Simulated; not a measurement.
## Grüneisen parameters and expansion of Be2C (Fm-3m)

Wanted: mode Grüneisen parameters of Be2C and a free-energy fit over volumes.

What experiment has found for this phase:
- heat capacity C_P per formula unit 43.3 J/mol/K near room temperature (given in “High-Throughput Prediction of Finite-Temperature Properties using the Quasi-Harmonic Approximation”, 2016, arXiv:1603.06924)

Main program and level: unnamed code; DFT PBE, scalar-relativistic, plane waves, PAW.

Report form: the programs' logs are mostly left out.

The database entry behind the starting cell differs from later determinations by our own check (0.1 to 0.3 % short, probably kX units), so it need not match the best structure at ambient conditions.

## (1) Set-up

It takes space group Fm-3m (No. 225, cubic). The conventional cell has a = 4.330 Å, b = 4.330 Å, c = 4.330 Å, α = 90.00°, β = 90.00°, γ = 90.00°. Be has 4 C at 1.87 Å nearest. C has 8 Be at 1.87 Å nearest. Farther neighbours are not listed.

## (2) A first coarse run

Before spending time, one coarse run tells the gap and the pressure of the starting cell.

input.yaml reads:

```yaml
crystal:
  lattice:
    - [0.0, 2.165, 2.165]
    - [2.165, 0.0, 2.165]
    - [2.165, 2.165, 0.0]
  atoms:
    - { symbol: Be, position: [0.25, 0.25, 0.25] }
    - { symbol: Be, position: [0.75, 0.75, 0.75] }
    - { symbol: C, position: [0.0, 0.0, 0.0] }
kpoints:
  mp_grid: { grid: [8, 8, 8] }
hamiltonian:
  xc: pbe
scf:
  occupations: { method: gaussian, width: 0.1 }
output:
  forces: true
  stress: true
  eigenvalues: true
```

Started as:

```
dft run input.yaml --threads 4 --pin off --max-ram 8192MiB --backend cpu --events-out ev --progress --plain --runs-dir out
```

Wall time 0.27 s (4 threads of Arm Neoverse V1, shared host); peak memory 0.25 GiB; 0.69 s of CPU time.

This step gave:

```yaml
pressure: -0.2264 GPa
gap_on_the_k_mesh: 1.170 eV
volume_per_atom: 6.765 Å³
```

The start is under -0.23 GPa at this level and looks like an insulator or semiconductor on this mesh.

## (3) Relaxation

The vibrations must be taken about the equilibrium of this functional, not about the starting cell, so the structure is relaxed.

input.yaml, the sections that differ from step 2:

```yaml
kpoints:
  mp_grid: { grid: [12, 12, 12] }
scf:
  occupations: { method: gaussian, width: 0.02 }
relax:
  adjacent_minimum: "off"
  f_tol: 0.005
  max_steps: 80
  cell: { stress_tol: 0.05 }
# crystal, hamiltonian, output: as in step 2
```

Wall time 1.4 s (4 threads); peak memory 0.29 GiB.

Little changed from the start: no atom moved by 0.005 Å and no cell edge by 0.1 %.

Numbers from this step:

```yaml
pressure: -0.003552 GPa
gap_on_the_k_mesh: 1.171 eV
volume_per_atom: 6.758 Å³
```

## (4) Tight relaxation

The relaxation is repeated with tighter thresholds on force and stress, since phonons are sensitive to what is left; a change of mesh or smearing in the input moves the cell too.

input.yaml, the sections that differ from step 3:

```yaml
crystal:
  lattice:
    - [0.0, 2.1642401189, 2.1642401189]
    - [2.1642401189, 0.0, 2.1642401189]
    - [2.1642401189, 2.1642401189, 0.0]
  atoms:
    - { symbol: Be, position: [0.25, 0.25, 0.25] }
    - { symbol: Be, position: [0.75, 0.75, 0.75] }
    - { symbol: C, position: [0.0, 0.0, 0.0] }
scf:
  occupations: { method: fixed }
relax:
  adjacent_minimum: "off"
  f_tol: 0.001
  max_steps: 60
  cell: { stress_tol: 0.01 }
# kpoints, hamiltonian, output: as in step 3
```

Run time: 0.82 s. Hardware: 4 threads; peak memory 0.28 GiB.

Little changed from the start: no atom moved by 0.005 Å and no cell edge by 0.1 %.

Numbers from this step:

```
pressure : -0.003561 GPa
```

The residual pressure is -0.0036 GPa, small enough for phonons.

## (5) Phonons, V/V0 1

The same q-mesh and k-mesh are kept at every volume, so that much of their error can cancel in the differences.

input.yaml, the sections that differ from step 4:

```yaml
output:
  eigenvalues: true
phonons:
  method: dfpt
  dielectric: true
  rigid_motions: translations
  qmesh: [4, 4, 4]
  temperatures: { t_max: 1000, t_step: 50 }
  qpath:
    path:
      - [[0.0, 0.0, 0.0], [0.5, 0.0, 0.5], [0.625, 0.25, 0.625]]
      - [[0.375, 0.375, 0.75], [0.0, 0.0, 0.0], [0.5, 0.5, 0.5], [0.5, 0.25, 0.75], [0.5, 0.0, 0.5]]
    npoints: 10
# crystal, kpoints, hamiltonian, scf: as in step 4
# relax: removed
```

The job ended after 61 s (4 threads; peak memory 1.1 GiB).

This step gave:

```yaml
lowest_frequency_on_the_path: 0 cm⁻¹
zero_point_energy: 0.3418 eV/cell
point_group: m-3m
highest_frequency: 960.7 cm⁻¹
debye_temperature_from_the_second_moment: 1177 K
```

LO-TO term included. The phonon branches at the labelled points (cm⁻¹):

```
    point  branch 1  branch 2  branch 3  branch 4  branch 5  branch 6  branch 7  branch 8  branch 9
        Γ         0         0         0       634       634       696       696       696       928
  halfway       289       289       535       574       638       638       700       700       950
        X       399       399       416       604       604       723       723       772       956
  halfway       402       411       433       597       638       717       720       767       933
        U       403       444       483       574       692       711       713       750       881
jump to K       403       444       483       574       692       711       713       750       881
  halfway       315       389       494       590       641       666       671       714       899
        Γ         0         0         0       634       634       696       696       696       928
  halfway       296       296       432       641       641       658       658       696       912
        L       419       419       601       601       622       662       662       790       797
  halfway       431       446       538       597       641       646       735       775       828
        W       382       438       575       575       647       720       720       800       823
  halfway       388       430       458       627       627       698       739       761       911
        X       399       399       416       604       604       723       723       772       956
```

Tetrahedra on 28 28 28, mean over bins of 10 cm⁻¹. The phonon density of states by wavenumber; read off at these points:

```
wavenumber (cm⁻¹)  phonon density of states (1/cm⁻¹/cell)
                5                                       0
               35                                  1.0e-5
               55                                  6.0e-5
               85                                  1.4e-4
              105                                  2.1e-4
              135                                  3.7e-4
              165                                  5.8e-4
              185                                  7.7e-4
              215                                 0.00112
              235                                 0.00141
              265                                   0.002
              295                                 0.00286
              315                                 0.00368
              345                                 0.00549
              365                                 0.00751
              395                                  0.0225
              425                                  0.0141
              445                                  0.0202
              475                                 0.00838
              495                                  0.0068
              525                                  0.0105
              545                                  0.0115
              575                                  0.0124
              605                                  0.0176
              625                                  0.0253
              635                                  0.0453
              655                                  0.0287
              665                                  0.0334
              675                                  0.0289
              705                                  0.0372
              735                                  0.0196
              755                                  0.0155
              785                                  0.0029
              805                                  5.0e-4
              835                                 0.00761
              865                                 0.00762
              885                                 0.00761
              915                                 0.00955
              935                                 0.00521
              965                                  1.0e-5
```

Harmonic. Thermo, by row:

```
T (K)  F_vib (meV/atom)  S (J/mol-atom/K)  C_V (J/mol-atom/K)
    0             113.9                 0                   0
   50             113.9             0.021               0.072
  100             113.9             0.274               1.024
  150             113.5             1.128               3.591
  200             112.6             2.616               6.951
  250             110.8             4.522               10.19
  300             107.9              6.63               12.92
  350             103.9             8.792               15.11
  400             98.77             10.93               16.82
  450             92.57             12.99               18.17
  500             85.33             14.96               19.23
  550             77.09             16.83               20.07
  600              67.9             18.61               20.75
  650             57.81             20.29                21.3
  700             46.88             21.89               21.75
  750             35.14              23.4               22.13
  800             22.64             24.84               22.45
  850              9.41             26.21               22.71
  900             -4.52             27.52               22.94
  950             -19.1             28.76               23.13
 1000            -34.31             29.95                23.3
```

The modes has structure finer than the step of the table below, so its rows give means over 50 cm⁻¹, whole bins alone (the curve runs from -10 to 1000 cm⁻¹). Peaks (cm⁻¹: height): Be 396.3: 0.0181, 440.8: 0.0153, 536.0: 0.0100, 637.6: 0.0175, 701.1: 0.0253, 847.1: 0.00686; C 637.6: 0.0212, 917.0: 0.00388.

Phonopy on the run's constants, 21x21x21 mesh, Gaussian sigma 7.2 cm⁻¹. Modes against wavenumber; means over each step; values in 1/cm⁻¹/cell:

```csv
wavenumber (cm⁻¹),Be,C
50,3.4e-5,2.3e-5
100,1.3e-4,8.5e-5
150,3.0e-4,1.9e-4
200,6.0e-4,3.5e-4
250,0.00114,6.0e-4
300,0.00214,9.5e-4
350,0.00482,0.00149
400,0.0137,0.00226
450,0.0124,0.00247
500,0.00675,0.00127
550,0.00838,0.00225
600,0.0110,0.00709
650,0.0158,0.0169
700,0.0199,0.0100
750,0.00805,0.00716
800,0.00183,8.4e-4
850,0.00561,0.00189
900,0.00520,0.00311
950,0.00223,0.00109
```

Born charge (rows field, columns displacement) (e), principal values of the symmetric part by kind of site:

| atom | atoms with these values | low | middle | high | mean |
| --- | --- | --- | --- | --- | --- |
| Be1 | 2 | 1.54 | 1.54 | 1.54 | 1.54 |
| C3 | 1 | -3.08 | -3.08 | -3.08 | -3.08 |

In full for C3:

```
-3.08  0.00  0.00
 0.00 -3.08  0.00
 0.00  0.00 -3.08
```

ε∞:

```
6.98 0.00 0.00
0.00 6.98 0.00
0.00 0.00 6.98
```

No LO-TO term. Modes at Γ, with each element's share of the kinetic energy:

```csv
mode,frequency (cm⁻¹),symmetry,Be %,C %
1,0.0,T1u,60,40
2,0.0,T1u,60,40
3,0.0,T1u,60,40
4,634.3,T1u,40,60
5,634.3,T1u,40,60
6,634.3,T1u,40,60
7,695.7,T2g,100,0
8,695.7,T2g,100,0
9,695.7,T2g,100,0
```

Displacements in mode 5 (634.3 cm⁻¹), the largest set to 1:
```
Be1  0.33 -0.12 -0.67
Be2  0.33 -0.12 -0.67
C3  -0.49  0.18  1.00
```

Displacements in mode 7 (695.7 cm⁻¹), the largest set to 1:
```
Be1 -0.13 -0.07 -1.00
Be2  0.13  0.07  1.00
C3   0.00  0.00  0.00
```

No mode is imaginary beyond numerical noise at the solved wavevectors.

## (6) Single point at a scaled cell, V/V0 1.015

Symmetry fixes every atom, so a single point at the scaled cell gives the energy and pressure of this member.

input.yaml, the sections that differ from step 5:

```yaml
crystal:
  lattice:
    - [0.0, 2.1750076599, 2.1750076599]
    - [2.1750076599, 0.0, 2.1750076599]
    - [2.1750076599, 2.1750076599, 0.0]
  atoms:
    - { symbol: Be, position: [0.25, 0.25, 0.25] }
    - { symbol: Be, position: [0.75, 0.75, 0.75] }
    - { symbol: C, position: [0.0, 0.0, 0.0] }
output:
  forces: true
  stress: true
  eigenvalues: true
# kpoints, hamiltonian, scf: as in step 5
# phonons: removed
```

Run time: 0.94 s. Hardware: 4 threads; peak memory 0.27 GiB; 1.7 s of CPU time.

This step gave:

- pressure: -2.930 GPa
- gap on the k-mesh: 1.164 eV
- volume per atom: 6.859 Å³

At this level the gap is 1.16 eV on the k-mesh of the self-consistent run, which can miss the band edges.

## (7) Lattice dynamics at this volume, V/V0 1.015

Phonons at this volume give one point of F(V, T); meshes stay fixed along the series.

input.yaml, the sections that differ from step 6:

```yaml
output:
  eigenvalues: true
phonons:
  method: dfpt
  dielectric: true
  rigid_motions: translations
  qmesh: [4, 4, 4]
  temperatures: { t_max: 1000, t_step: 50 }
  qpath:
    path:
      - [[0.0, 0.0, 0.0], [0.5, 0.0, 0.5], [0.625, 0.25, 0.625]]
      - [[0.375, 0.375, 0.75], [0.0, 0.0, 0.0], [0.5, 0.5, 0.5], [0.5, 0.25, 0.75], [0.5, 0.0, 0.5]]
    npoints: 10
# crystal, kpoints, hamiltonian, scf: as in step 6
```

The job ended after 62 s (4 threads; peak memory 1.1 GiB).

LO-TO term included. The phonon branches at the labelled points (cm⁻¹):

| point | branch 1 | branch 2 | branch 3 | branch 4 | branch 5 | branch 6 | branch 7 | branch 8 | branch 9 |
| --- | --- | --- | --- | --- | --- | --- | --- | --- | --- |
| Γ | 0 | 0 | 0 | 617 | 617 | 683 | 683 | 683 | 913 |
| halfway | 282 | 282 | 528 | 563 | 624 | 624 | 686 | 686 | 936 |
| X | 388 | 388 | 405 | 597 | 597 | 706 | 706 | 759 | 945 |
| halfway | 392 | 400 | 422 | 589 | 629 | 701 | 703 | 754 | 922 |
| U | 392 | 433 | 472 | 568 | 675 | 694 | 705 | 738 | 869 |
| jump to K | 392 | 433 | 472 | 568 | 675 | 694 | 705 | 738 | 869 |
| halfway | 308 | 386 | 484 | 578 | 632 | 648 | 654 | 703 | 885 |
| Γ | 0 | 0 | 0 | 617 | 617 | 683 | 683 | 683 | 913 |
| halfway | 293 | 293 | 422 | 627 | 627 | 643 | 643 | 686 | 898 |
| L | 415 | 415 | 589 | 589 | 607 | 644 | 644 | 779 | 787 |
| halfway | 422 | 437 | 529 | 588 | 627 | 630 | 718 | 765 | 815 |
| W | 370 | 427 | 564 | 564 | 635 | 707 | 707 | 787 | 812 |
| halfway | 376 | 419 | 447 | 618 | 621 | 680 | 724 | 748 | 899 |
| X | 388 | 388 | 405 | 597 | 597 | 706 | 706 | 759 | 945 |

No mode is imaginary beyond numerical noise at the solved wavevectors. The highest zone-centre mode (no LO–TO term) moved by -1.8 % for a volume change of +1.5 %.

## (8) Single point at a scaled cell, V/V0 0.985

The cell differs from the one that the last finished run ended in (a 3.076 → 3.045 Å, b 3.076 → 3.045 Å, c 3.076 → 3.045 Å).

input.yaml, the sections that differ from step 7:

```yaml
crystal:
  lattice:
    - [0.0, 2.1533643569, 2.1533643569]
    - [2.1533643569, 0.0, 2.1533643569]
    - [2.1533643569, 2.1533643569, 0.0]
  atoms:
    - { symbol: Be, position: [0.25, 0.25, 0.25] }
    - { symbol: Be, position: [0.75, 0.75, 0.75] }
    - { symbol: C, position: [0.0, 0.0, 0.0] }
output:
  forces: true
  stress: true
  eigenvalues: true
# kpoints, hamiltonian, scf: as in step 7
# phonons: removed
```

Wall time 0.4 s (4 threads); peak memory 0.27 GiB; 1.2 s of CPU time.

The run ends at a pressure of 3.13 GPa.

## (9) Phonons, V/V0 0.985

input.yaml, the sections that differ from step 8:

```yaml
output:
  eigenvalues: true
phonons:
  method: dfpt
  dielectric: true
  rigid_motions: translations
  qmesh: [4, 4, 4]
  temperatures: { t_max: 1000, t_step: 50 }
  qpath:
    path:
      - [[0.0, 0.0, 0.0], [0.5, 0.0, 0.5], [0.625, 0.25, 0.625]]
      - [[0.375, 0.375, 0.75], [0.0, 0.0, 0.0], [0.5, 0.5, 0.5], [0.5, 0.25, 0.75], [0.5, 0.0, 0.5]]
    npoints: 10
# crystal, kpoints, hamiltonian, scf: as in step 8
```

Elapsed: 60 s, on 4 threads; peak memory 1.1 GiB; 3.8 min of CPU time.

LO-TO term included. Phonon branches along the path, in cm⁻¹:

```csv
point,branch 1,branch 2,branch 3,branch 4,branch 5,branch 6,branch 7,branch 8,branch 9
Γ,0,0,0,652,652,708,708,708,942
halfway,296,296,543,586,651,651,716,716,964
X,410,410,427,612,612,740,740,784,968
halfway,413,423,444,604,646,734,738,780,945
U,414,456,494,581,709,722,729,763,893
jump to K,414,456,494,581,709,722,729,763,893
halfway,322,393,505,602,651,684,688,725,914
Γ,0,0,0,652,652,708,708,708,942
halfway,299,299,442,655,655,675,675,706,927
L,423,423,613,613,636,681,681,801,807
halfway,440,455,548,606,656,662,752,785,840
W,393,449,586,586,659,734,734,814,835
halfway,399,441,470,634,637,717,756,774,923
X,410,410,427,612,612,740,740,784,968
```

No mode is imaginary beyond numerical noise at the solved wavevectors. The highest zone-centre mode (no LO–TO term) moved by +1.8 % for a volume change of -1.5 %.

## (10) A cell at another volume, V/V0 1.03

The cell differs from the one that the last finished run ended in (a 3.045 → 3.091 Å, b 3.045 → 3.091 Å, c 3.045 → 3.091 Å).

input.yaml, the sections that differ from step 9:

```yaml
crystal:
  lattice:
    - [0.0, 2.1856696326, 2.1856696326]
    - [2.1856696326, 0.0, 2.1856696326]
    - [2.1856696326, 2.1856696326, 0.0]
  atoms:
    - { symbol: Be, position: [0.25, 0.25, 0.25] }
    - { symbol: Be, position: [0.75, 0.75, 0.75] }
    - { symbol: C, position: [0.0, 0.0, 0.0] }
output:
  forces: true
  stress: true
  eigenvalues: true
# kpoints, hamiltonian, scf: as in step 9
# phonons: removed
```

It took 0.4 s on 4 threads; peak memory 0.27 GiB; 1.2 s of CPU time.

The run ends at a pressure of -5.67 GPa.

## (11) Lattice dynamics at this volume, V/V0 1.03

input.yaml, the sections that differ from step 10:

```yaml
output:
  eigenvalues: true
phonons:
  method: dfpt
  dielectric: true
  rigid_motions: translations
  qmesh: [4, 4, 4]
  temperatures: { t_max: 1000, t_step: 50 }
  qpath:
    path:
      - [[0.0, 0.0, 0.0], [0.5, 0.0, 0.5], [0.625, 0.25, 0.625]]
      - [[0.375, 0.375, 0.75], [0.0, 0.0, 0.0], [0.5, 0.5, 0.5], [0.5, 0.25, 0.75], [0.5, 0.0, 0.5]]
    npoints: 10
# crystal, kpoints, hamiltonian, scf: as in step 10
```

Elapsed: 61 s, on 4 threads; peak memory 1.1 GiB; 3.9 min of CPU time.

No mode is imaginary beyond numerical noise at the solved wavevectors. The highest zone-centre mode (no LO–TO term) moved by -3.5 % for a volume change of +3.0 %.

## (12) A cell at another volume, V/V0 0.97

The cell differs from the one that the last finished run ended in (a 3.091 → 3.030 Å, b 3.091 → 3.030 Å, c 3.091 → 3.030 Å).

input.yaml, the sections that differ from step 11:

```yaml
crystal:
  lattice:
    - [0.0, 2.1423776129, 2.1423776129]
    - [2.1423776129, 0.0, 2.1423776129]
    - [2.1423776129, 2.1423776129, 0.0]
  atoms:
    - { symbol: Be, position: [0.25, 0.25, 0.25] }
    - { symbol: Be, position: [0.75, 0.75, 0.75] }
    - { symbol: C, position: [0.0, 0.0, 0.0] }
output:
  forces: true
  stress: true
  eigenvalues: true
# kpoints, hamiltonian, scf: as in step 11
# phonons: removed
```

Run time: 0.4 s. Hardware: 4 threads; peak memory 0.27 GiB.

The run ends at a pressure of 6.48 GPa.

## (13) Phonons, V/V0 0.97

input.yaml, the sections that differ from step 12:

```yaml
output:
  eigenvalues: true
phonons:
  method: dfpt
  dielectric: true
  rigid_motions: translations
  qmesh: [4, 4, 4]
  temperatures: { t_max: 1000, t_step: 50 }
  qpath:
    path:
      - [[0.0, 0.0, 0.0], [0.5, 0.0, 0.5], [0.625, 0.25, 0.625]]
      - [[0.375, 0.375, 0.75], [0.0, 0.0, 0.0], [0.5, 0.5, 0.5], [0.5, 0.25, 0.75], [0.5, 0.0, 0.5]]
    npoints: 10
# crystal, kpoints, hamiltonian, scf: as in step 12
```

The job ended after 60 s (4 threads; peak memory 1 GiB; 3.8 min of CPU time).

No mode is imaginary beyond numerical noise at the solved wavevectors. The highest zone-centre mode (no LO–TO term) moved by +3.7 % for a volume change of -3.0 %.

(Continued in part 2 of 2.)

[Logs are printed without paths, hosts, clocks, repeated set-up lines and the standing remarks that a program may print on its own settings, such as how far it seeks lower states.]

[Hosts, paths, dates, database ids (printed as entryN), source tags and the programs' standing remarks are cut or masked in the printed files.]

[A step with changed settings may run another functional than the one named; its input shows which.]

[Of the runs on displaced cells, only some may be shown.]
